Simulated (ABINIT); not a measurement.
**MgTe (Fm-3m): a self-consistent loop beyond G0W0, cycle by cycle**

How far does self-consistency move the gap of MgTe (Fm-3m)?

Calculated with ABINIT 10.8.3; LDA and many-body steps on it, plane waves.

Report form: the programs' logs are mostly left out.

### Step 1. Starting point

The structure is cubic, space group Fm-3m (No. 225). The conventional cell has a = 5.945 Å, b = 5.945 Å, c = 5.945 Å, α = 90.00°, β = 90.00°, γ = 90.00°. Nearest to Mg lie 6 Te at 2.97 Å. Te has 6 Mg at 2.97 Å nearest. Farther neighbours and most contacts between anions are not listed.

The cell and positions are those that the Materials Project relaxed with its own functionals (PBE, PBE+U or r2SCAN), kept fixed. This is not the form that MgTe usually takes at ambient conditions. Spin-orbit coupling is left out unless a step names it.

### Step 2. Empty states on the mesh, 4×4×4 mesh, 60 bands

This step: ABINIT 10.8.3; DFT, LDA, plane waves, norm-conserving pseudopotentials.

The sums over transitions need many empty states on a uniform mesh; this step solves for them.

Input file run.abi:

```
acell 3*1.0 Angstrom
rprim 
  -0.000000000000 2.972395220000 2.972395220000
  2.972395220000 0.000000000000 2.972395220000
  2.972395220000 2.972395220000 0.000000000000
ntypat 2
znucl 12 52
natom 2
typat 1 2
xred 
  0.000000000000 0.000000000000 0.000000000000
  0.500000000000 0.500000000000 0.500000000000
pp_dirpath "pseudos"
pseudos "Mg.upf, Te.upf"
ecut 39
ngkpt 4 4 4
nshiftk 1
shiftk 0 0 0
kptopt 1
chksymbreak 0
iscf -2
irdden 1
istwfk *1
nband 60
nbdbuf 4
tolwfr 1e-09
nstep 60
prtvol 0
indata_prefix "in"
outdata_prefix "out"
tmpdata_prefix "tmp"
```

The run is started by

```console
> OMP_NUM_THREADS=1 mpirun -n 8 abinit run.abi > log
```

Wall time 7 s (8 MPI ranks of Arm Neoverse V1, shared host); peak memory 0.55 GiB.

This step gave:

* gap: 0.3557 eV
* k of the valence top: 0, 0, 0
* k of the conduction bottom: 0.5, 0.5, 0
* least direct gap: 2.000 eV
* k points computed: 8
* lowest point of the top converged band, above the valence top: 38.75 eV

On this mesh the gap is 0.356 eV.

The density comes from a self-consistent run that is not shown.

### Step 3. Screening, 4×4×4 mesh, 56 bands, screening to 108.8 eV

The RPA dielectric matrix is built and inverted for each q.

This step: RPA screening on LDA, plane waves, norm-conserving pseudopotentials.

run.abi: that of step 2 with these lines changed.

```diff
@@ -20,10 +20,11 @@
 chksymbreak 0
-iscf -2
-irdden 1
 istwfk *1
-nband 60
-nbdbuf 4
-tolwfr 1e-09
-nstep 60
-prtvol 0
+occopt 1
+irdwfk 1
+optdriver 3
+nband 56
+ecuteps 4
+inclvkb 2
+awtr 1
+symchi 1
 indata_prefix "in"
```

Elapsed: 10 s, on 8 MPI ranks; peak memory 1.4 GiB.

Numbers from this step:

```yaml
eps_infinity_with_local_fields_on_this_mesh_along_the_program_s_q_direction: 13.53
the_same_without_local_fields: 15.51
plasma_frequency: 29.88 eV
plane_waves_in_the_screening_matrix: 137
```

Local fields lower ε∞ by 13 %. On a Γ-centred mesh this coarse the value itself is usually too large, while a short band sum pulls it down.

### Step 4. G0W0

The self-energy is evaluated for the states that the input lists, and the levels follow from it, in one-shot runs by the linearised quasiparticle equation.

This step: G0W0 on LDA, plane waves, norm-conserving pseudopotentials.

run.abi: that of step 3 with these lines changed.

```diff
@@ -23,8 +23,17 @@
 irdwfk 1
-optdriver 3
+optdriver 4
 nband 56
+gwcalctyp 0
+ecutsigx 39
+symsigma 1
+nkptgw 2
+kptgw 
+  0.0000000000 0.0000000000 0.0000000000
+  0.5000000000 0.5000000000 0.0000000000
+bdgw 
+  15 21
+  16 19
 ecuteps 4
-inclvkb 2
-awtr 1
-symchi 1
+irdscr 1
+ppmodel 1
 indata_prefix "in"
```

Elapsed: 4.2 s, on 8 MPI ranks; peak memory 1.5 GiB; 33 s of CPU time.

Numbers from this step:

```yaml
g0w0_gap_on_the_points_computed: 1.014 eV
starting_gap_on_the_mesh: 0.3557 eV
k_of_the_valence_top: 0, 0, 0
k_of_the_conduction_bottom: 0.5, 0.5, 0
z_at_the_valence_top: 0.793
z_at_the_conduction_bottom: 0.804
least_direct_g0w0_gap_on_the_computed_points: 3.043 eV
```

The gap on the mesh goes from 0.36 eV to 1.01 eV, a correction of +0.66 eV.

### Step 5. QSGW, cycle 1

This step: QSGW on LDA, plane waves, norm-conserving pseudopotentials.

run.abi: that of step 4 with these lines changed.

```diff
@@ -25,12 +25,24 @@
 nband 56
-gwcalctyp 0
+gwcalctyp 28
 ecutsigx 39
-symsigma 1
-nkptgw 2
+symsigma 0
+nkptgw 8
 kptgw 
   0.0000000000 0.0000000000 0.0000000000
+  0.2500000000 0.0000000000 0.0000000000
+  0.5000000000 0.0000000000 0.0000000000
+  0.2500000000 0.2500000000 0.0000000000
+  0.5000000000 0.2500000000 0.0000000000
+  -0.2500000000 0.2500000000 0.0000000000
   0.5000000000 0.5000000000 0.0000000000
+  -0.2500000000 0.5000000000 0.2500000000
 bdgw 
-  15 21
-  16 19
+  15 27
+  15 27
+  15 27
+  15 27
+  15 27
+  15 27
+  15 27
+  15 27
 ecuteps 4
@@ -38,2 +50,3 @@
 ppmodel 1
+rhoqpmix 0.3
 indata_prefix "in"
```

The job ended after 57 s (8 MPI ranks; peak memory 2.6 GiB; 7.6 min of CPU time).

This step gave:

```yaml
quasiparticle_gap_on_the_mesh: 1.176 eV
gap_of_the_density_functional_on_the_mesh: 0.3557 eV
k_of_the_valence_top: 0, 0, 0
k_of_the_conduction_bottom: 0.5, 0.5, 0
z_at_the_valence_top: 1
z_at_the_conduction_bottom: 1
least_direct_quasiparticle_gap_on_the_computed_points: 3.272 eV
```

Against G0W0 in ABINIT (4×4×4 mesh, 56 bands, screening to 108.8 eV, Godby-Needs plasmon pole), the gap moves by +0.162 eV.

### Step 6. Screening, 4×4×4 mesh, 56 bands, screening to 108.8 eV

This step: RPA screening on LDA, plane waves, norm-conserving pseudopotentials.

Input file run.abi:

```
acell 3*1.0 Angstrom
rprim 
  -0.000000000000 2.972395220000 2.972395220000
  2.972395220000 0.000000000000 2.972395220000
  2.972395220000 2.972395220000 0.000000000000
ntypat 2
znucl 12 52
natom 2
typat 1 2
xred 
  0.000000000000 0.000000000000 0.000000000000
  0.500000000000 0.500000000000 0.500000000000
pp_dirpath "pseudos"
pseudos "Mg.upf, Te.upf"
ecut 39
ngkpt 4 4 4
nshiftk 1
shiftk 0 0 0
kptopt 1
chksymbreak 0
istwfk *1
occopt 1
irdwfk 1
optdriver 3
nband 56
ecuteps 4
inclvkb 2
awtr 1
symchi 1
gwcalctyp 28
mbpt_sciss 1.107 eV
nqptdm 1
qptdm 
  0 0 0
indata_prefix "in"
outdata_prefix "out"
tmpdata_prefix "tmp"
```

Elapsed: 3.7 s, on 8 MPI ranks; peak memory 1.1 GiB.

This step gave:

| Item | Value |
| --- | --- |
| ε∞ with local fields, on this mesh, along the program's q direction | 10.59 |
| the same without local fields | 11.94 |
| plasma frequency | 29.88 eV |
| plane waves in the screening matrix | 137 |

This screening uses the functional's bands under a rigid shift, the mean opening of the cycle before.

### Step 7. Screening, 4×4×4 mesh, 56 bands, screening to 108.8 eV

This step: RPA screening on LDA from quasiparticle energies and orbitals, plane waves, norm-conserving pseudopotentials.

run.abi: that of step 6 with these lines changed.

```diff
@@ -29,7 +29,13 @@
 symchi 1
+irdqps 1
 gwcalctyp 28
-mbpt_sciss 1.107 eV
-nqptdm 1
+nqptdm 7
 qptdm 
-  0 0 0
+  0.2500000000 0.0000000000 0.0000000000
+  0.5000000000 0.0000000000 0.0000000000
+  0.2500000000 0.2500000000 0.0000000000
+  0.5000000000 0.2500000000 0.0000000000
+  -0.2500000000 0.2500000000 0.0000000000
+  0.5000000000 0.5000000000 0.0000000000
+  -0.2500000000 0.5000000000 0.2500000000
 indata_prefix "in"
```

Input file mrgscr.stdin:

```
2
merged
q0_SCR
out_SCR
1
```

The run is started by

```console
> OMP_NUM_THREADS=1 mpirun -n 8 abinit run.abi > log; mrgscr < mrgscr.stdin
```

Wall time 9 s (8 MPI ranks); peak memory 1.3 GiB; 70 s of CPU time.

This step gave:

```yaml
plasma_frequency: 29.88 eV
plane_waves_in_the_screening_matrix: 137
```

This screening reads the quasiparticle levels of the cycle before.

### Step 8. QSGW, cycle 2

The corrected levels of the last cycle go back in.

This step: QSGW on LDA, plane waves, norm-conserving pseudopotentials.

run.abi: that of step 7 with these lines changed.

```diff
@@ -23,12 +23,10 @@
 irdwfk 1
-optdriver 3
+optdriver 4
 nband 56
-ecuteps 4
-inclvkb 2
-awtr 1
-symchi 1
-irdqps 1
 gwcalctyp 28
-nqptdm 7
-qptdm 
+ecutsigx 39
+symsigma 0
+nkptgw 8
+kptgw 
+  0.0000000000 0.0000000000 0.0000000000
   0.2500000000 0.0000000000 0.0000000000
@@ -40,2 +38,16 @@
   -0.2500000000 0.5000000000 0.2500000000
+bdgw 
+  15 27
+  15 27
+  15 27
+  15 27
+  15 27
+  15 27
+  15 27
+  15 27
+ecuteps 4
+irdscr 1
+ppmodel 1
+irdqps 1
+rhoqpmix 0.3
 indata_prefix "in"
```

The run is started by

```console
> OMP_NUM_THREADS=1 mpirun -n 8 abinit run.abi > log
```

It took 57 s on 8 MPI ranks; peak memory 2.6 GiB; 7.6 min of CPU time.

Numbers from this step:

```yaml
quasiparticle_gap_on_the_mesh: 1.270 eV
gap_of_the_density_functional_on_the_mesh: 0.3557 eV
k_of_the_valence_top: 0, 0, 0
k_of_the_conduction_bottom: 0.5, 0.5, 0
least_direct_quasiparticle_gap_on_the_computed_points: 3.362 eV
```

Against the cycle before, the gap moves by +0.094 eV.

### Step 9. Screening, 4×4×4 mesh, 56 bands, screening to 108.8 eV

This step: RPA screening on LDA, plane waves, norm-conserving pseudopotentials.

Input file run.abi:

```
acell 3*1.0 Angstrom
rprim 
  -0.000000000000 2.972395220000 2.972395220000
  2.972395220000 0.000000000000 2.972395220000
  2.972395220000 2.972395220000 0.000000000000
ntypat 2
znucl 12 52
natom 2
typat 1 2
xred 
  0.000000000000 0.000000000000 0.000000000000
  0.500000000000 0.500000000000 0.500000000000
pp_dirpath "pseudos"
pseudos "Mg.upf, Te.upf"
ecut 39
ngkpt 4 4 4
nshiftk 1
shiftk 0 0 0
kptopt 1
chksymbreak 0
istwfk *1
occopt 1
irdwfk 1
optdriver 3
nband 56
ecuteps 4
inclvkb 2
awtr 1
symchi 1
gwcalctyp 28
mbpt_sciss 1.198 eV
nqptdm 1
qptdm 
  0 0 0
indata_prefix "in"
outdata_prefix "out"
tmpdata_prefix "tmp"
```

Wall time 3.8 s (8 MPI ranks); peak memory 1.1 GiB; 28 s of CPU time.

Numbers from this step:

| Quantity | Value |
| --- | --- |
| ε∞ with local fields, on this mesh, along the program's q direction | 10.42 |
| the same without local fields | 11.73 |
| plasma frequency | 29.88 eV |
| plane waves in the screening matrix | 137 |

This screening uses the functional's bands under a rigid shift, the mean opening of the cycle before.

### Step 10. Screening, 4×4×4 mesh, 56 bands, screening to 108.8 eV

This step: RPA screening on LDA from quasiparticle energies and orbitals, plane waves, norm-conserving pseudopotentials.

run.abi: that of step 9 with these lines changed.

```diff
@@ -29,7 +29,13 @@
 symchi 1
+irdqps 1
 gwcalctyp 28
-mbpt_sciss 1.198 eV
-nqptdm 1
+nqptdm 7
 qptdm 
-  0 0 0
+  0.2500000000 0.0000000000 0.0000000000
+  0.5000000000 0.0000000000 0.0000000000
+  0.2500000000 0.2500000000 0.0000000000
+  0.5000000000 0.2500000000 0.0000000000
+  -0.2500000000 0.2500000000 0.0000000000
+  0.5000000000 0.5000000000 0.0000000000
+  -0.2500000000 0.5000000000 0.2500000000
 indata_prefix "in"
```

mrgscr.stdin is that of step 7.

The run is started by

```console
> OMP_NUM_THREADS=1 mpirun -n 8 abinit run.abi > log; mrgscr < mrgscr.stdin
```

Run time: 8.9 s. Hardware: 8 MPI ranks; peak memory 1.3 GiB; 70 s of CPU time.

This step gave:

* plasma frequency: 29.88 eV
* plane waves in the screening matrix: 137

This screening reads the quasiparticle levels of the cycle before.

### Step 11. QSGW, cycle 3

This step: QSGW on LDA, plane waves, norm-conserving pseudopotentials.

run.abi: that of step 10 with these lines changed.

```diff
@@ -23,12 +23,10 @@
 irdwfk 1
-optdriver 3
+optdriver 4
 nband 56
-ecuteps 4
-inclvkb 2
-awtr 1
-symchi 1
-irdqps 1
 gwcalctyp 28
-nqptdm 7
-qptdm 
+ecutsigx 39
+symsigma 0
+nkptgw 8
+kptgw 
+  0.0000000000 0.0000000000 0.0000000000
   0.2500000000 0.0000000000 0.0000000000
@@ -40,2 +38,16 @@
   -0.2500000000 0.5000000000 0.2500000000
+bdgw 
+  15 27
+  15 27
+  15 27
+  15 27
+  15 27
+  15 27
+  15 27
+  15 27
+ecuteps 4
+irdscr 1
+ppmodel 1
+irdqps 1
+rhoqpmix 0.3
 indata_prefix "in"
```

The run is started by

```console
> OMP_NUM_THREADS=1 mpirun -n 8 abinit run.abi > log
```

It took 57 s on 8 MPI ranks; peak memory 2.6 GiB.

Numbers from this step:

- quasiparticle gap on the mesh: 1.334 eV
- gap of the density functional on the mesh: 0.3557 eV
- k of the valence top: 0, 0, 0
- k of the conduction bottom: 0.5, 0.5, 0
- least direct quasiparticle gap on the computed points: 3.419 eV

Against the cycle before, the gap moves by +0.064 eV.

### Step 12. Screening, 4×4×4 mesh, 56 bands, screening to 108.8 eV

This step: RPA screening on LDA, plane waves, norm-conserving pseudopotentials.

Input file run.abi:

```
acell 3*1.0 Angstrom
rprim 
  -0.000000000000 2.972395220000 2.972395220000
  2.972395220000 0.000000000000 2.972395220000
  2.972395220000 2.972395220000 0.000000000000
ntypat 2
znucl 12 52
natom 2
typat 1 2
xred 
  0.000000000000 0.000000000000 0.000000000000
  0.500000000000 0.500000000000 0.500000000000
pp_dirpath "pseudos"
pseudos "Mg.upf, Te.upf"
ecut 39
ngkpt 4 4 4
nshiftk 1
shiftk 0 0 0
kptopt 1
chksymbreak 0
istwfk *1
occopt 1
irdwfk 1
optdriver 3
nband 56
ecuteps 4
inclvkb 2
awtr 1
symchi 1
gwcalctyp 28
mbpt_sciss 1.250 eV
nqptdm 1
qptdm 
  0 0 0
indata_prefix "in"
outdata_prefix "out"
tmpdata_prefix "tmp"
```

Run time: 3.8 s. Hardware: 8 MPI ranks; peak memory 1.1 GiB; 29 s of CPU time.

This step gave:

```yaml
eps_infinity_with_local_fields_on_this_mesh_along_the_program_s_q_direction: 10.32
the_same_without_local_fields: 11.61
plasma_frequency: 29.88 eV
plane_waves_in_the_screening_matrix: 137
```

This screening uses the functional's bands under a rigid shift, the mean opening of the cycle before.

### Step 13. Screening, 4×4×4 mesh, 56 bands, screening to 108.8 eV

This step: RPA screening on LDA from quasiparticle energies and orbitals, plane waves, norm-conserving pseudopotentials.

run.abi: that of step 12 with these lines changed.

```diff
@@ -29,7 +29,13 @@
 symchi 1
+irdqps 1
 gwcalctyp 28
-mbpt_sciss 1.250 eV
-nqptdm 1
+nqptdm 7
 qptdm 
-  0 0 0
+  0.2500000000 0.0000000000 0.0000000000
+  0.5000000000 0.0000000000 0.0000000000
+  0.2500000000 0.2500000000 0.0000000000
+  0.5000000000 0.2500000000 0.0000000000
+  -0.2500000000 0.2500000000 0.0000000000
+  0.5000000000 0.5000000000 0.0000000000
+  -0.2500000000 0.5000000000 0.2500000000
 indata_prefix "in"
```

mrgscr.stdin is that of step 10.

The run is started by

```console
> OMP_NUM_THREADS=1 mpirun -n 8 abinit run.abi > log; mrgscr < mrgscr.stdin
```

The job ended after 8.9 s (8 MPI ranks; peak memory 1.3 GiB; 70 s of CPU time).

Numbers from this step:

| Item | Value |
| --- | --- |
| plasma frequency | 29.88 eV |
| plane waves in the screening matrix | 137 |

This screening reads the quasiparticle levels of the cycle before.

### Step 14. QSGW, cycle 4

This step: QSGW on LDA, plane waves, norm-conserving pseudopotentials.

run.abi: that of step 13 with these lines changed.

```diff
@@ -23,12 +23,10 @@
 irdwfk 1
-optdriver 3
+optdriver 4
 nband 56
-ecuteps 4
-inclvkb 2
-awtr 1
-symchi 1
-irdqps 1
 gwcalctyp 28
-nqptdm 7
-qptdm 
+ecutsigx 39
+symsigma 0
+nkptgw 8
+kptgw 
+  0.0000000000 0.0000000000 0.0000000000
   0.2500000000 0.0000000000 0.0000000000
@@ -40,2 +38,16 @@
   -0.2500000000 0.5000000000 0.2500000000
+bdgw 
+  15 27
+  15 27
+  15 27
+  15 27
+  15 27
+  15 27
+  15 27
+  15 27
+ecuteps 4
+irdscr 1
+ppmodel 1
+irdqps 1
+rhoqpmix 0.3
 indata_prefix "in"
```

The run is started by

```console
> OMP_NUM_THREADS=1 mpirun -n 8 abinit run.abi > log
```

Run time: 57 s. Hardware: 8 MPI ranks; peak memory 2.6 GiB.

This step gave:

- quasiparticle gap on the mesh: 1.353 eV
- gap of the density functional on the mesh: 0.3557 eV
- k of the valence top: 0, 0, 0
- k of the conduction bottom: 0.5, 0.5, 0
- least direct quasiparticle gap on the computed points: 3.438 eV

Against the cycle before, the gap moves by +0.019 eV.

### Step 15. Screening, 4×4×4 mesh, 56 bands, screening to 108.8 eV

This step: RPA screening on LDA, plane waves, norm-conserving pseudopotentials.

Input file run.abi:

```
acell 3*1.0 Angstrom
rprim 
  -0.000000000000 2.972395220000 2.972395220000
  2.972395220000 0.000000000000 2.972395220000
  2.972395220000 2.972395220000 0.000000000000
ntypat 2
znucl 12 52
natom 2
typat 1 2
xred 
  0.000000000000 0.000000000000 0.000000000000
  0.500000000000 0.500000000000 0.500000000000
pp_dirpath "pseudos"
pseudos "Mg.upf, Te.upf"
ecut 39
ngkpt 4 4 4
nshiftk 1
shiftk 0 0 0
kptopt 1
chksymbreak 0
istwfk *1
occopt 1
irdwfk 1
optdriver 3
nband 56
ecuteps 4
inclvkb 2
awtr 1
symchi 1
gwcalctyp 28
mbpt_sciss 1.269 eV
nqptdm 1
qptdm 
  0 0 0
indata_prefix "in"
outdata_prefix "out"
tmpdata_prefix "tmp"
```

It took 3.8 s on 8 MPI ranks; peak memory 1.1 GiB; 29 s of CPU time.

This step gave:

```yaml
eps_infinity_with_local_fields_on_this_mesh_along_the_program_s_q_direction: 10.29
the_same_without_local_fields: 11.57
plasma_frequency: 29.88 eV
plane_waves_in_the_screening_matrix: 137
```

This screening uses the functional's bands under a rigid shift, the mean opening of the cycle before.

### Step 16. Screening, 4×4×4 mesh, 56 bands, screening to 108.8 eV

This step: RPA screening on LDA from quasiparticle energies and orbitals, plane waves, norm-conserving pseudopotentials.

run.abi: that of step 15 with these lines changed.

```diff
@@ -29,7 +29,13 @@
 symchi 1
+irdqps 1
 gwcalctyp 28
-mbpt_sciss 1.269 eV
-nqptdm 1
+nqptdm 7
 qptdm 
-  0 0 0
+  0.2500000000 0.0000000000 0.0000000000
+  0.5000000000 0.0000000000 0.0000000000
+  0.2500000000 0.2500000000 0.0000000000
+  0.5000000000 0.2500000000 0.0000000000
+  -0.2500000000 0.2500000000 0.0000000000
+  0.5000000000 0.5000000000 0.0000000000
+  -0.2500000000 0.5000000000 0.2500000000
 indata_prefix "in"
```

mrgscr.stdin is that of step 13.

The run is started by

```console
> OMP_NUM_THREADS=1 mpirun -n 8 abinit run.abi > log; mrgscr < mrgscr.stdin
```

The job ended after 9 s (8 MPI ranks; peak memory 1.3 GiB).

This step gave:

```
plasma frequency                    : 29.88 eV
plane waves in the screening matrix : 137
```

This screening reads the quasiparticle levels of the cycle before.

### Step 17. QSGW, cycle 5

This step: QSGW on LDA, plane waves, norm-conserving pseudopotentials.

run.abi: that of step 16 with these lines changed.

```diff
@@ -23,12 +23,10 @@
 irdwfk 1
-optdriver 3
+optdriver 4
 nband 56
-ecuteps 4
-inclvkb 2
-awtr 1
-symchi 1
-irdqps 1
 gwcalctyp 28
-nqptdm 7
-qptdm 
+ecutsigx 39
+symsigma 0
+nkptgw 8
+kptgw 
+  0.0000000000 0.0000000000 0.0000000000
   0.2500000000 0.0000000000 0.0000000000
@@ -40,2 +38,16 @@
   -0.2500000000 0.5000000000 0.2500000000
+bdgw 
+  15 27
+  15 27
+  15 27
+  15 27
+  15 27
+  15 27
+  15 27
+  15 27
+ecuteps 4
+irdscr 1
+ppmodel 1
+irdqps 1
+rhoqpmix 0.3
 indata_prefix "in"
```

The run is started by

```console
> OMP_NUM_THREADS=1 mpirun -n 8 abinit run.abi > log
```

Run time: 58 s. Hardware: 8 MPI ranks; peak memory 2.6 GiB; 7.6 min of CPU time.

This step gave:

```
quasiparticle gap on the mesh                         : 1.356 eV
gap of the density functional on the mesh             : 0.3557 eV
k of the valence top                                  : 0, 0, 0
k of the conduction bottom                            : 0.5, 0.5, 0
least direct quasiparticle gap on the computed points : 3.440 eV
```

Against the cycle before, the gap moves by +0.003 eV.

### Step 18. The runs together

Times are wall times on 8 MPI ranks of Arm Neoverse V1, shared host, good to a factor of about two. A run's time includes the screening step that it read.

```
          run   mesh  bands  screening cutoff (eV)  DFT gap (eV)  gap on the mesh (eV)  direct (eV)  ε∞ used  time
         G0W0  4×4×4     56                  108.8         0.356                 1.014        3.043    13.53  14 s
QSGW, cycle 1  4×4×4     56                  108.8         0.356                 1.176        3.272    13.53  67 s
QSGW, cycle 2  4×4×4     56                  108.8         0.356                 1.270        3.362    10.59  70 s
QSGW, cycle 3  4×4×4     56                  108.8         0.356                 1.334        3.419    10.42  70 s
QSGW, cycle 4  4×4×4     56                  108.8         0.356                 1.353        3.438    10.32  70 s
QSGW, cycle 5  4×4×4     56                  108.8         0.356                 1.356        3.440    10.29  70 s
```

### Step 19. Outcome

```yaml
g0w0: 1.014 eV
qsgw_cycle_1: 1.176 eV
qsgw_cycle_2: 1.270 eV
qsgw_cycle_3: 1.334 eV
qsgw_cycle_4: 1.353 eV
qsgw_cycle_5: 1.356 eV
known_limits: not at the basis limit; no spin-orbit coupling; coarse k mesh
```

Only the bands that the input lists are updated; the others, empty or deep, keep the functional's energies or take a rigid shift. QSGW ends at 1.36 eV, +0.34 eV from G0W0, after 5 cycles that took 5.6 min beside the first screening; the last moved the gap by 0.003 eV. Bands and cutoff are finite, so the gap is not at the basis limit. The miss can reach some tenths of an eV and take either sign; the mesh is an error of its own. The 4×4×4 mesh is coarse for this cell, which bears on the long-range parts of exchange and screening. In the updated screening the q = 0 part is built from Kohn-Sham bands under a rigid shift, the other q from the quasiparticle levels. The many-body steps are scalar-relativistic: spin-orbit coupling is not in them.

[Paths, hosts, dates, memory and timing lines, banners, echoed tables and standing remarks are left out of the program output.]

[Logs are printed without paths, hosts, clocks, repeated set-up lines and the standing remarks that a program may print on its own settings, such as how far it seeks lower states.]

[Runs of the session that timed out or met a known fault of the program may be left out.]

[Hosts, paths, dates, database ids (printed as entryN), source tags and the programs' standing remarks are cut or masked in the printed files.]

[G0W0 gaps are taken among the corrected bands and points alone; a level outside them can change the order at an edge.]

[Where the unnamed code stands beside ABINIT at settings called matched, ABINIT's density can come from a denser mesh and the files from another edition; pairs whose starting gaps differed by over 0.03 eV were left out, so agreement reads better than it is.]
